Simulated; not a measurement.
**Charge state 0 of K_i (8-fold void) in KF (Fm-3m)**

Wanted: the geometry of K_i (8-fold void) at charge 0 in KF (Fm-3m), and the states that it brings. We take a cell of 54 host atoms with 1 K put in.

Main program and level: unnamed code; plane-wave PAW DFT, PBEsol and HSE06; relaxation and single points of a defect supercell.

## Step 1: The starting structure

The cell holds 55 atoms: 28 K and 27 F. Its edges and angles: a = 11.262 Å, b = 11.262 Å, c = 11.262 Å, α = 60.0°, β = 60.0°, γ = 60.0°. It derives from KF (space group Fm-3m). Nearest the centre at fractional (0.750, 0.750, 0.083): K55 at 0.00 Å, F54 at 2.30 Å, K49 at 2.30 Å, F32 at 2.30 Å, F44 at 2.30 Å, K13 at 2.30 Å, K37 at 2.30 Å, K51 at 2.30 Å.

As a file:

```xyz
55
Lattice="0.0000 7.9632 7.9632 7.9632 0.0000 7.9632 7.9632 7.9632 0.0000" Properties=species:S:1:pos:R:3 pbc="T T T"
K     0.0000    0.0000    0.0000
F     2.6544    2.6544    2.6544
K     2.6544    2.6544    0.0000
F     5.3088    5.3088    2.6544
K     5.3088    5.3088    0.0000
F     7.9632    7.9632    2.6544
K     2.6544    0.0000    2.6544
F     5.3088    2.6544    5.3088
K     5.3088    2.6544    2.6544
F     7.9632    5.3088    5.3088
K     7.9632    5.3088    2.6544
F    10.6177    7.9632    5.3088
K     5.3088    0.0000    5.3088
F     7.9632    2.6544    7.9632
K     7.9632    2.6544    5.3088
F    10.6177    5.3088    7.9632
K    10.6177    5.3088    5.3088
F    13.2721    7.9632    7.9632
K     0.0000    2.6544    2.6544
F     2.6544    5.3088    5.3088
K     2.6544    5.3088    2.6544
F     5.3088    7.9632    5.3088
K     5.3088    7.9632    2.6544
F     7.9632   10.6177    5.3088
K     2.6544    2.6544    5.3088
F     5.3088    5.3088    7.9632
K     5.3088    5.3088    5.3088
F     7.9632    7.9632    7.9632
K     7.9632    7.9632    5.3088
F    10.6177   10.6177    7.9632
K     5.3088    2.6544    7.9632
F     7.9632    5.3088   10.6177
K     7.9632    5.3088    7.9632
F    10.6177    7.9632   10.6177
K    10.6177    7.9632    7.9632
F    13.2721   10.6177   10.6177
K     0.0000    5.3088    5.3088
F     2.6544    7.9632    7.9632
K     2.6544    7.9632    5.3088
F     5.3088   10.6177    7.9632
K     5.3088   10.6177    5.3088
F     7.9632   13.2721    7.9632
K     2.6544    5.3088    7.9632
F     5.3088    7.9632   10.6177
K     5.3088    7.9632    7.9632
F     7.9632   10.6177   10.6177
K     7.9632   10.6177    7.9632
F    10.6177   13.2721   10.6177
K     5.3088    5.3088   10.6177
F     7.9632    7.9632   13.2721
K     7.9632    7.9632   10.6177
F    10.6177   10.6177   13.2721
K    10.6177   10.6177   10.6177
F    13.2721   13.2721   13.2721
K     6.6360    6.6360   11.9449
```

The host's dielectric constants go in as inputs: 2.02 for the electrons alone, 6.21 with the ions, from a response run on this crystal (DFPT, PBEsol) at that run's own cell.

The cell's shortest repeat is 11.3 Å.

The run is spin-polarised, with the moment locked to 1 μB.

## Step 2: Relaxing the atoms, PBEsol

Each atom starts 0.05 Å or so off its site in a random direction: a symmetric start keeps its symmetry, and would miss off-centre moves and Jahn–Teller distortions. Forces are taken at one point at (¼, ¼, ¼). The electron count is odd, so at least one spin is unpaired; this run locks the moment at 1 μB.

The input, q0_M1.relax/input.yaml:

```yaml
crystal:
  lattice:
    - [0.0, 2.6544134, 2.6544134]
    - [2.6544134, 0.0, 2.6544134]
    - [2.6544134, 2.6544134, 0.0]
  atoms:
    - { symbol: K, position: [0.0, 0.0, 0.0] }
    - { symbol: F, position: [0.5, 0.5, 0.5] }
  supercell: [3, 3, 3]
  defects: [{ interstitial: { symbol: K, position: [0.75, 0.75, 0.083333] } }]
basis:
  ecutwfc: 420
  xc_grid: 2
hamiltonian:
  xc: pbesol
  pseudopotentials: { kind: paw, paw: { folder: soft_1 }, xc_functional: pbe }
kpoints:
  mp_grid: { grid: [1, 1, 1], shift: [0.25, 0.25, 0.25] }
magnetization:
  spin_polarized: true
  initial_magnetization: 1
  spin_locking: { lock_magnetization: hard }
scf:
  occupations: { method: fixed }
  max_iter: 60
output:
  forces: true
  charged_corrections:
    epsilon: 2.02
    static_epsilon: 6.21
    defect_position: [0.75, 0.75, 0.083333]
relax:
  f_tol: 0.02
  max_steps: 60
  random_displacement: { amplitude: 0.05, seed: 7739 }
checkpoint:
  write: "../q0_M1.relax.run"
  compress: false
  write_wavefunctions: true
  write_every: 100000
```

Command:

```bash
$ dft run input.yaml --threads 4 --pin off --max-ram 14131MiB --backend cpu --events-out ev --progress --plain --runs-dir out
```

Numbers of over 12 decimals in the logs are rounded to 6 here.

The log of the run:

```text
[... repeated set-up lines and file paths are left out, and long positions are rounded to six places ...]
Engine: dft, aarch64-unknown-linux-gnu
Pseudopotentials: kind: paw
Pseudopotential: K, paw, valence charge 9, recommended cutoff 420 eV (normal), soft_1/K.paw
Pseudopotential: F, paw, valence charge 7, recommended cutoff 420 eV (normal), soft_1/F.paw
Functional definition: PBEsol
  exchange = pbesol_x
  correlation = pbesol_c
Crystal: 55 atoms, lattice volume = 1009.949 Å³
Basis set: ecut = 420 eV, 19795 PW (Γ), exchange–correlation on 160×160×160 points (8 copies of the dense FFT grid, shifted against one another)
Bands: 276, of which v1, the nominal top of the filled ones, is band 221 counted from 1 (220 counted from 0)
Symmetry: 1 space group operations
k-points: 1
Non-local potential: K, projectors of the file, l = 0: 3, l = 1: 2, l = 2: 2
Non-local potential: F, projectors of the file, l = 0: 2, l = 1: 2, l = 2: 1
PAW form: soft (Blöchl's): semilocal exchange-correlation on the pseudo side does not see the compensation charge
PAW frozen core: K, regenerated for the run's functional, and the local potential with it (the file was generated under x = pbe(κ = 0.804, μ = 0.219515), c = pbe(β = 0.066725))
PAW frozen core: F, regenerated for the run's functional, and the local potential with it (the file was generated under x = pbe(κ = 0.804, μ = 0.219515), c = pbe(β = 0.066725))
PAW one-centre angular grid: K, 110 points (default); XC on 64 Gauss nodes
PAW one-centre angular grid: F, 110 points (default); XC on 64 Gauss nodes
Initial density: superposition of atomic densities (chi_scale 0.1, normalization cell, long waves kept (reshape's long-wave potential 0.35 eV rms))
Starting moments: Σ|m| = 1 μB on 55 of 55 sites
Initial wavefunctions: pseudopotential atomic-orbital guess
Functional: x = pbesol(κ = 0.804, μ = 0.123457), c = pbesol(β = 0.046)
SCF iter   1: F=—  HF=-64231.644642 eV  |F-HF|=—  |Δ(HF+E_count)|=         —  Δρ=1.20e-1 (↑1.18e-1 ↓1.20e-1)  dr2=6.04e2  dr2_m=1.57e-1  M=1.000 μB ∫|m|=1.054 μB  β_m=0.30  ethr=3.10e-3  ⟨swp⟩=8.0  Hψ=2012  notcnv=0  defer=102
preconditioner: auto → Resta (q_TF=auto, 2.376 Å⁻¹)  ε∞=3.4  [insulator: Δε(μ)=0.014 eV  Ē_g=14.771 eV  n_scr=258 (ndim 8)  ℏωp=22.7 eV  f_vac=0.000  ε∞_Penn≈3.4]
spin=Collinear: Resta preconditioning applied to the charge; magnetization (m = ρ↑ − ρ↓) channel mixes plain (no charge-response kernel on spin).
SCF iter   2: F=—  HF=-64130.821857 eV  |F-HF|=—  |Δ(HF+E_count)|=    1.01e2  Δρ=2.14e-2 (↑2.04e-2 ↓2.14e-2)  dr2=2.16e1  dr2_m=2.18e-2  M=1.000 μB ∫|m|=1.004 μB  β_m=0.31  ethr=3.10e-3  ⟨swp⟩=6.0  Hψ=1236  notcnv=0  defer=106
SCF iter   3: F=—  HF=-64126.659825 eV  |F-HF|=—  |Δ(HF+E_count)|=    4.16e0  Δρ=1.36e-2 (↑1.28e-2 ↓1.36e-2)  dr2=8.89e0  dr2_m=1.19e-2  M=1.000 μB ∫|m|=1.006 μB  β_m=0.56  ethr=3.10e-3  ⟨swp⟩=2.0  Hψ=972  notcnv=0  defer=106
SCF iter   4: F=—  HF=-64124.630393 eV  |F-HF|=—  |Δ(HF+E_count)|=    2.03e0  Δρ=5.16e-3 (↑4.95e-3 ↓5.16e-3)  dr2=8.26e-1  dr2_m=1.08e-3  M=1.000 μB ∫|m|=1.022 μB  β_m=0.55  ethr=2.02e-3  ⟨swp⟩=2.0  Hψ=1039  notcnv=0  defer=104
SCF iter   5: F=—  HF=-64124.657377 eV  |F-HF|=—  |Δ(HF+E_count)|=   2.70e-2  Δρ=2.13e-3 (↑2.08e-3 ↓2.13e-3)  dr2=1.27e-1  dr2_m=2.19e-4  M=1.000 μB ∫|m|=1.032 μB  β_m=0.72  ethr=1.87e-4  ⟨swp⟩=4.0  Hψ=801  notcnv=0  defer=107
SCF iter   6: F=—  HF=-64124.754899 eV  |F-HF|=—  |Δ(HF+E_count)|=   9.75e-2  Δρ=5.59e-4 (↑5.37e-4 ↓5.59e-4)  dr2=1.19e-2  dr2_m=1.09e-5  M=1.000 μB ∫|m|=1.043 μB  β_m=0.75  ethr=2.89e-5  ⟨swp⟩=4.5  Hψ=956  notcnv=0  defer=107
SCF iter   7: F=—  HF=-64124.763830 eV  |F-HF|=—  |Δ(HF+E_count)|=   8.93e-3  Δρ=3.10e-4 (↑3.09e-4 ↓3.10e-4)  dr2=3.08e-3  dr2_m=1.90e-6  M=1.000 μB ∫|m|=1.042 μB  β_m=0.72  ethr=2.70e-6  ⟨swp⟩=2.0  Hψ=818  notcnv=0  defer=107
SCF iter   8: F=—  HF=-64124.766932 eV  |F-HF|=—  |Δ(HF+E_count)|=   3.10e-3  Δρ=9.27e-5 (↑9.27e-5 ↓8.96e-5)  dr2=3.25e-4  dr2_m=4.21e-7  M=1.000 μB ∫|m|=1.042 μB  β_m=0.70  ethr=6.99e-7  ⟨swp⟩=2.0  Hψ=917  notcnv=0  defer=107
SCF iter   9: F=—  HF=-64124.767120 eV  |F-HF|=—  |Δ(HF+E_count)|=   1.88e-4  Δρ=2.91e-5 (↑2.91e-5 ↓2.80e-5)  dr2=4.13e-5  dr2_m=1.16e-7  M=1.000 μB ∫|m|=1.042 μB  β_m=0.85  ethr=7.38e-8  ⟨swp⟩=2.5  Hψ=893  notcnv=0  defer=107
SCF iter  10: F=-64124.767159 eV  HF=-64124.767159 eV  |F-HF|=2.40e-7  |Δ(HF+E_count)|=   3.91e-5  Δρ=6.84e-6 (↑6.84e-6 ↓6.63e-6)  dr2=2.06e-6  dr2_m=5.52e-9  M=1.000 μB ∫|m|=1.042 μB  ethr=2.27e-9  ⟨swp⟩=4.0  Hψ=1444  notcnv=0
SCF 1 converged in 10 iterations: F = -64124.767159 eV  dr2 = 2.06e-6
  greatest PAW one-centre occupation: 0.989 electrons in one spin orbital (limit 2), on the K atom at site 54 (counted from 0), in its partial waves of l = 0
relax step   1: F+E_penalty+E_count = -64124.76715938 eV  Δ(F+E_penalty+E_count) = +0.000e0 eV  max|allowed force component| = 3.406e0 eV/Å  Δτ_max = 0.0000 Å  (10 SCF iters, dr2 threshold 1.00e-5 eV, accepted)
[... the SCF cycles and remarks between the steps are left out from here to the last step ...]
relax step   2: F+E_penalty+E_count = -64127.30507064 eV  Δ(F+E_penalty+E_count) = -2.538e0 eV  max|allowed force component| = 1.495e0 eV/Å  Δτ_max = 0.1976 Å  (6 SCF iters, dr2 threshold 1.00e-4 eV, accepted)
relax step   3: F+E_penalty+E_count = -64128.42822569 eV  Δ(F+E_penalty+E_count) = -1.123e0 eV  max|allowed force component| = 4.680e-1 eV/Å  Δτ_max = 0.2000 Å  (6 SCF iters, dr2 threshold 1.00e-4 eV, accepted)
relax step   4: F+E_penalty+E_count = -64128.62362613 eV  Δ(F+E_penalty+E_count) = -1.954e-1 eV  max|allowed force component| = 2.367e-2 eV/Å  Δτ_max = 0.1541 Å  (6 SCF iters, dr2 threshold 2.15e-5 eV, accepted)
relax step   5: F+E_penalty+E_count = -64128.62362932 eV  Δ(F+E_penalty+E_count) = -3.186e-6 eV  max|allowed force component| = 2.353e-2 eV/Å  Δτ_max = 0.0000 Å  (4 SCF iters, accepted)
SCF iter   1: F=—  HF=-64128.624670 eV  |F-HF|=—  |Δ(HF+E_count)|=         —  Δρ=3.66e-4 (↑3.66e-4 ↓3.48e-4)  dr2=4.37e-3  dr2_m=4.05e-6  M=1.000 μB ∫|m|=1.041 μB  β_m=0.30  ethr=1.02e-5  ⟨swp⟩=5.5  Hψ=1202  notcnv=0  defer=107
SCF iter   2: F=—  HF=-64128.623663 eV  |F-HF|=—  |Δ(HF+E_count)|=   1.01e-3  Δρ=2.34e-4 (↑2.34e-4 ↓2.23e-4)  dr2=1.78e-3  dr2_m=1.69e-6  M=1.000 μB ∫|m|=1.041 μB  β_m=0.55  ethr=9.91e-7  ⟨swp⟩=2.0  Hψ=798  notcnv=0  defer=106
SCF iter   3: F=—  HF=-64128.622976 eV  |F-HF|=—  |Δ(HF+E_count)|=   6.86e-4  Δρ=3.66e-5 (↑3.66e-5 ↓3.65e-5)  dr2=2.66e-5  dr2_m=3.34e-8  M=1.000 μB ∫|m|=1.041 μB  β_m=0.64  ethr=4.04e-7  ⟨swp⟩=2.0  Hψ=843  notcnv=0  defer=105
SCF iter   4: F=—  HF=-64128.624476 eV  |F-HF|=—  |Δ(HF+E_count)|=   1.50e-3  Δρ=1.69e-5 (↑1.69e-5 ↓1.66e-5)  dr2=6.57e-6  dr2_m=6.02e-9  M=1.000 μB ∫|m|=1.041 μB  β_m=0.60  ethr=6.03e-9  ⟨swp⟩=2.0  Hψ=895  notcnv=0  defer=99
SCF iter   5: F=—  HF=-64128.624475 eV  |F-HF|=—  |Δ(HF+E_count)|=   1.08e-6  Δρ=3.28e-6 (↑3.27e-6 ↓3.28e-6)  dr2=5.21e-7  dr2_m=1.28e-9  M=1.000 μB ∫|m|=1.041 μB  β_m=0.80  ethr=1.49e-9  ⟨swp⟩=2.0  Hψ=839  notcnv=0  defer=99
SCF iter   6: F=-64128.624475 eV  HF=-64128.624475 eV  |F-HF|=1.10e-8  |Δ(HF+E_count)|=   7.42e-8  Δρ=1.25e-6 (↑1.20e-6 ↓1.25e-6)  dr2=4.64e-8  dr2_m=5.20e-11  M=1.000 μB ∫|m|=1.041 μB  ethr=2.27e-11  ⟨swp⟩=3.5  Hψ=1443  notcnv=0
SCF 6 converged in 6 iterations: F = -64128.624475 eV  dr2 = 4.64e-8
relax step   6: F+E_penalty+E_count = -64128.62447498 eV  Δ(F+E_penalty+E_count) = -8.457e-4 eV  max|allowed force component| = 4.901e-3 eV/Å  Δτ_max = 0.0127 Å  (6 SCF iters, accepted)
NSCF: frozen V_eff on 1 k-points
the band table was solved once a step of the walk had ended and its energy, with any forces and stress, was formed, with the checks that follow a solve (2413 applications of the Hamiltonian). They found nothing against the state; [...]
SCF converged after 6 iterations
Stability checked in part: among states of this total moment the steps that led to this state did not find it unstable. No probe was made; neither looks for a lower state of another moment (fixed_total_moment; see scf.lower_state_search)
Magnetization: 1.0000 μB (221.0000 up, 220.0000 down)
Absolute magnetization: 1.0460 μB (∫|ρ↑−ρ↓|, with the PAW one-centre terms)
Spin contamination: 0.0004 ħ² per cell (⟨S²⟩ above its minimum at these occupations)
Per-site moments (μB) at R_I (Å): [(0.00352746, 1.079521), (0.00189925, 1.080443), (0.00326535, 1.098958), [... 52 left out ...]
Free energy (F): -64128.624475 eV
Harris-Foulkes:  -64128.624475 eV  (|F-HF|=1.10e-8)
Internal energy: -64128.624475 eV  (E = F + TS)
E sigma→0 (E₀):  -64128.624475 eV
Fermi energy:    7.933222 (↑ 7.933222, ↓ 1.727176) eV
--- Per-component energies (eV) ---
  E_band       = -3324.331003
  E_kinetic    = 12503.291775
  E_local      = -30128.522759  (includes V_loc(G=0)·N_el)
  E_nonlocal   = 2740.979621
  E_hartree    = 10818.866242
  E_xc         = -5829.097368
  E_vxc        = -7287.992318  (∫ρ·V_xc dr)
  E_paw        = -26679.705554  (= ΣΔE_a)
  E_vpaw       = -2789.842191  (= ΣTr[D̂ρ^β])
  E_aug_tail   = 0.018683  (compensation charges beyond the density's cutoff)
  E_ewald      = -27558.621855
  E_core_change = 4.166740  (= ΣΔE_core)
  E_smearing   = -0.000000  (= −TS)
  E_closure    = -0.000000  (closes the sum)
  Σ components = -64128.624475   (vs F -64128.624475, Δ=0.00e0)
--- Forces (eV/Å), atoms counted from 1 ---
  atom   1  K      0.00064688     0.00033123     0.00042134
  atom   2  F      0.00004709     0.00048584     0.00077534
  [... 10 atoms left out ...]
  atom  13  K     -0.00213206     0.00172594     0.00128584
  [... 18 atoms left out ...]
  atom  32  F     -0.00408890     0.00482450     0.00473908
  [... 4 atoms left out ...]
  atom  37  K      0.00092474    -0.00217035     0.00090573
  [... 6 atoms left out ...]
  atom  44  F      0.00414427    -0.00317113     0.00403527
  [... 3 atoms left out ...]
  atom  48  F      0.00108412    -0.00005613    -0.00007316
  atom  49  K      0.00184069     0.00167732     0.00097092
  atom  50  F     -0.00179604    -0.00093103    -0.00107824
  atom  51  K      0.00068592     0.00053720    -0.00177781
  [... 2 atoms left out ...]
  atom  54  F      0.00357077     0.00351202    -0.00268072
  atom  55  K     -0.00213718    -0.00375172    -0.00490104
  max |Σ_I F_I| component: 2.06e-5 eV/Å
--- Band table (eV) ---
  k-point 0 ↑: bands = ["-25.0429", "-24.6956", "-24.6952", "-24.6914", [... 268 left out ...] "12.2781", "12.4575", "12.4576", "12.5178"]
  k-point 0 ↓: bands = ["-25.0351", "-24.6876", "-24.6872", "-24.6838", [... 268 left out ...] "12.3342", "12.5053", "12.5054", "12.5732"]
--- Relaxed structure (6 steps of the walk, 6 accepted, 0 SCFs on fresh bases) ---
  F+E_penalty+E_count = -64128.62447498 eV   max|allowed force component| = 4.901e-3 eV/Å
  atoms:
    - { symbol: K, position: [0.002242, 0.001630, -0.000662] }
    - { symbol: F, position: [0.167347, 0.166798, 0.166015] }
    [... 10 atoms left out ...]
    - { symbol: K, position: [0.054346, 0.647993, -0.018183] }
    [... 18 atoms left out ...]
    - { symbol: F, position: [0.492110, 0.835278, 0.169107] }
    [... 4 atoms left out ...]
    - { symbol: K, position: [0.648578, 0.053831, -0.018086] }
    [... 6 atoms left out ...]
    - { symbol: F, position: [0.835839, 0.491605, 0.169004] }
    [... 3 atoms left out ...]
    - { symbol: F, position: [0.835821, 0.495578, 0.829447] }
    - { symbol: K, position: [0.649091, 0.648444, -0.017771] }
    - { symbol: F, position: [0.836193, 0.835799, 0.169632] }
    - { symbol: K, position: [0.648580, 0.648010, 0.387737] }
    [... 2 atoms left out ...]
    - { symbol: F, position: [0.835822, 0.835106, 0.825520] }
    - { symbol: K, position: [0.750334, 0.749808, 0.083709] }
```

It took 2 min on 4 threads of Arm Neoverse V2, shared host; peak memory 3 GiB; 7.8 min of CPU time.

The steps of the relaxation:

```
step  energy less that of the first step (eV)  largest force component (eV/Å)
   1                                   0.0000                          3.4056
   2                                  -2.5379                          1.4948
   3                                  -3.6611                          0.4680
   4                                  -3.8565                          0.0237
   5                                  -3.8565                          0.0235
   6                                  -3.8573                          0.0049
```

The atoms that moved most (Å, from the sites as typed, ahead of the random displacement, the mean shift of all atoms taken out):

```
atom      dx      dy      dz  length
 K51   0.288   0.288  -0.289   0.500
 K37   0.288  -0.289   0.288   0.500
 K13  -0.290   0.287   0.287   0.499
 K49  -0.283  -0.283  -0.282   0.489
 F50   0.047   0.045   0.046   0.080
 F32   0.039  -0.044  -0.044   0.074
 F44  -0.045   0.038  -0.044   0.073
 F54  -0.044  -0.043   0.037   0.072
```

The largest force component ends at 0.0049 eV/Å, within the tolerance of 0.02 eV/Å. The energy fell by 3.86 eV, counted from the randomly displaced start.

Neighbours of K55 at the end:

```
atom  distance (Å)
 F50         2.370
 F54         2.374
 F44         2.374
 F32         2.374
 K13         2.795
 K37         2.796
 K51         2.796
 K49         2.796
```

(Part 1 of 3 ends here.)

[Logs are printed without paths, hosts, clocks, repeated set-up lines and the standing remarks that a program may print on its own settings, such as how far it seeks lower states.]

[Hosts, paths, dates, database ids (printed as entryN), source tags and the programs' standing remarks are cut or masked in the printed files.]

[A defect's name tells the site on which it was built; relaxed atoms can leave that site.]

[For some hosts the program warned that the k-mesh of the response run may be too coarse for force constants and the static dielectric constant; such warnings are not shown here.]
